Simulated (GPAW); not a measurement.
# ZnS: what the settings do to the optical spectrum, part 2 of 2

Settings are changed, step by step, from a base run on ZnS. The cell comes from an older database entry, whose edges can differ from later determinations, mostly by under a per cent.

GPAW 26.7.0; DFT, PBE, plane-wave PAW (GPAW data sets), scalar-relativistic, RPA, optical limit.

So far, electronic dielectric constant ε∞, mean over x, y and z (by symmetry where fewer were run): step 4 (dielectric function, RPA) 5.58.

The database entry behind the starting cell differs from later determinations by our own check (about 0.1 % short), so it need not match the best structure at ambient conditions.

### Step 8. ALDA kernel with scissors of 0.5 eV

Level of this step: DFT, PBE, plane-wave PAW (GPAW data sets), scalar-relativistic, linear-response TDDFT with the ALDA kernel, optical limit (GPAW).

File df.py:

```python
from gpaw.response.df import DielectricFunction

df = DielectricFunction('full.gpw', frequencies={'type': 'nonlinear', 'domega0': 0.03, 'omega2': 8},
                        ecut=70,
                        eta=0.12,
                        nbands=33,
                        eshift=0.5,
                        txt='df.txt')
for direction in ['x']:
    df.get_dielectric_function(xc='ALDA', direction=direction, filename=f'df_{direction}.csv')
```

Launch:

```sh
OMP_NUM_THREADS=1 python df.py
```

Numbers of over 12 decimals in the logs are rounded to 6 here.

The program printed:

```text
Using integrator: PointIntegrator
NonLinearFrequencyDescriptor(from 0.000 to 54.352 eV, 476 points)
Nonperiodic BCs:  [False False False]
Using integrator: PointIntegrator
NonLinearFrequencyDescriptor(from 0.000 to 54.352 eV, 476 points)
Nonperiodic BCs:  [False False False]

Calculating chi0 body with:
    Ground state adapter containing:
    Number of spins: 1
    Number of kpoints: 2197
    Number of irreducible kpoints: 84
    Number of completely occupied states: 9
    Number of partially occupied states: 9

    Linear response parametrization:
    q_c: [0.0, 0.0, 0.0]
[...]
Calculating chi0 optical extensions with:
    Ground state adapter containing:
    Number of spins: 1
    Number of kpoints: 2197
    Number of irreducible kpoints: 84
    Number of completely occupied states: 9
    Number of partially occupied states: 9

    Linear response parametrization:
    Number of frequency points: 476
    Planewave cutoff: 70.0
    Number of bands: 33
    Number of planewaves: 59
    Broadening (eta): 0.12
Integrating chi0 head and wings.

Symmetries of q_c:
    Direct symmetries (Uq -> q): 24
    Indirect symmetries (TUq -> q): 24
In total 48 allowed symmetries.

84 groups of equivalent kpoints. 96.176604% reduction.

Integral kind: spectral function wings
```

Elapsed: 14 s, on 1 thread of Arm Neoverse V1, shared host; peak memory 0.58 GiB.

Numbers from this step:

| Quantity | Value |
| --- | --- |
| electronic dielectric constant ε∞, mean over x, y and z (by symmetry where fewer were run) | 5.457 |
| main peak of Im epsilon, first axis | 6.420 eV |

The runs together. Im ε against photon energy; read off at these points:

```csv
photon energy (eV),base run,ALDA kernel with scissors of 0.5 eV
0.00,0,0
0.50,0.0201,0.0155
1.00,0.0451,0.0334
1.50,0.0880,0.0578
2.00,0.339,0.102
2.50,1.03,0.367
3.00,1.30,1.11
3.50,2.18,1.43
4.00,3.06,2.41
4.50,5.69,3.54
4.61,6.38,5.48
5.00,4.82,6.43
5.50,5.30,5.28
5.92,12.3,6.23
6.00,11.7,5.94
6.33,10.8,12.1
6.50,8.07,12.3
7.00,4.75,7.92
7.50,6.06,4.83
7.61,6.27,4.70
8.00,5.65,6.37
8.50,5.07,5.78
9.00,3.66,5.18
9.50,2.95,3.74
10.00,2.37,2.97
10.50,2.39,2.42
11.00,2.13,2.49
11.50,1.77,2.10
12.00,1.53,1.74
12.50,1.65,1.56
13.00,1.31,1.64
13.50,1.18,1.29
```

ε∞ goes from 5.58 to 5.46 and the main peak goes from 5.94 to 6.42 eV, at about the same cost with the bands' step included (this step alone took 14 s, against 13 s). Kernel and scissors change together here, so their effects are mixed.

### Step 9. ALDA kernel with scissors of 1 eV

ALDA on top of RPA lets exchange and correlation respond too.

Changes to df.py since step 8:

```diff
@@ -6,3 +6,3 @@
                         nbands=33,
-                        eshift=0.5,
+                        eshift=1,
                         txt='df.txt')
```

Launch:

```sh
OMP_NUM_THREADS=1 python df.py
```

The program printed:

```text
Using integrator: PointIntegrator
NonLinearFrequencyDescriptor(from 0.000 to 54.352 eV, 476 points)
Nonperiodic BCs:  [False False False]
Using integrator: PointIntegrator
NonLinearFrequencyDescriptor(from 0.000 to 54.352 eV, 476 points)
Nonperiodic BCs:  [False False False]

Calculating chi0 body with:
    Ground state adapter containing:
    Number of spins: 1
    Number of kpoints: 2197
    Number of irreducible kpoints: 84
    Number of completely occupied states: 9
    Number of partially occupied states: 9

    Linear response parametrization:
    q_c: [0.0, 0.0, 0.0]
[...]
Calculating chi0 optical extensions with:
    Ground state adapter containing:
    Number of spins: 1
    Number of kpoints: 2197
    Number of irreducible kpoints: 84
    Number of completely occupied states: 9
    Number of partially occupied states: 9

    Linear response parametrization:
    Number of frequency points: 476
    Planewave cutoff: 70.0
    Number of bands: 33
    Number of planewaves: 59
    Broadening (eta): 0.12
Integrating chi0 head and wings.

Symmetries of q_c:
    Direct symmetries (Uq -> q): 24
    Indirect symmetries (TUq -> q): 24
In total 48 allowed symmetries.

84 groups of equivalent kpoints. 96.176604% reduction.

Integral kind: spectral function wings
```

It took 14 s on 1 thread; peak memory 0.58 GiB.

Numbers from this step:

| Item | Value |
| --- | --- |
| electronic dielectric constant ε∞, mean over x, y and z (by symmetry where fewer were run) | 5.141 |
| main peak of Im epsilon, first axis | 6.918 eV |

The runs together. Table of Im ε by photon energy; read off at these points:

```csv
photon energy (eV),base run,ALDA kernel with scissors of 1 eV
0.00,0,0
0.50,0.0201,0.0116
1.00,0.0451,0.0245
1.50,0.0880,0.0405
2.00,0.339,0.0637
2.50,1.03,0.107
3.00,1.30,0.371
3.50,2.18,1.12
4.00,3.06,1.43
4.50,5.69,2.42
4.61,6.38,2.58
5.00,4.82,3.55
5.50,5.30,6.43
5.92,12.3,5.53
6.00,11.7,5.28
6.33,10.8,6.32
6.50,8.07,5.94
6.93,4.79,13.3
7.00,4.75,12.2
7.50,6.06,7.90
7.61,6.27,6.50
8.00,5.65,4.81
8.50,5.07,6.37
9.00,3.66,5.78
9.50,2.95,5.21
10.00,2.37,3.75
10.50,2.39,2.99
11.00,2.13,2.43
11.50,1.77,2.51
12.00,1.53,2.10
12.50,1.65,1.75
13.00,1.31,1.57
13.50,1.18,1.64
```

ε∞ goes from 5.58 to 5.14 and the main peak goes from 5.94 to 6.92 eV, at about the same cost with the bands' step included (this step alone took 14 s, against 13 s). Kernel and scissors change together here, so their effects are mixed.

### Step 10. The ladder

Times include the step that made the bands; memory is that of the last step alone.

Times are for 1 thread of Arm Neoverse V1, shared host. The series side by side:

```csv
no.,run,"electronic dielectric constant ε∞, mean over x, y and z (by symmetry where fewer were run)","main peak of Im epsilon, first axis (eV)",time,memory (GiB)
1,"dielectric function, RPA",5.576,5.936,3.4 min,0.3
2,scissors of 2 eV,4.472,7.938,3.4 min,0.3
3,scissors of 3 eV,4.115,8.941,3.4 min,0.3
4,ALDA kernel,5.836,5.916,3.4 min,0.58
5,ALDA kernel with scissors of 0.5 eV,5.457,6.420,3.4 min,0.58
6,ALDA kernel with scissors of 1 eV,5.141,6.918,3.4 min,0.58
```

### Step 11. Outcome

```json
{"electronic dielectric constant ε∞, mean over x, y and z (by symmetry where fewer were run) (RPA)": "5.58", "main peak of Im epsilon, first axis": "5.94 eV"}
```

What this shows: ε∞ moves most in “scissors of 3 eV” (-26 %), “scissors of 2 eV” (-20 %) and “ALDA kernel with scissors of 1 eV” (-8 %). On the mesh the gap is 2.10 eV and the least direct gap 2.10 eV. Across the runs of step 10 the electronic dielectric constant ε∞, mean over x, y and z (by symmetry where fewer were run) runs from 4.11 (scissors of 3 eV) to 5.84 (ALDA kernel). In the base spectrum excitons and phonon-assisted transitions are missing; PBE gaps are as a rule too small, which pulls the onset down and ε∞ up. The sum runs over mesh points, so small or evenly spaced maxima can still be ripples of the mesh. In this version of GPAW the matrix elements of the optical limit are incomplete, which can lower ε − 1 by up to a tenth where first-row anions or d states rule, and shift it by more in d metals.

[Machine, clock and banner lines and Python warnings are left out of the logs.]

[Logs are printed without paths, hosts, clocks, repeated set-up lines and the standing remarks that a program may print on its own settings, such as how far it seeks lower states.]

[Hosts, paths, dates, database ids (printed as entryN), source tags and the programs' standing remarks are cut or masked in the printed files.]
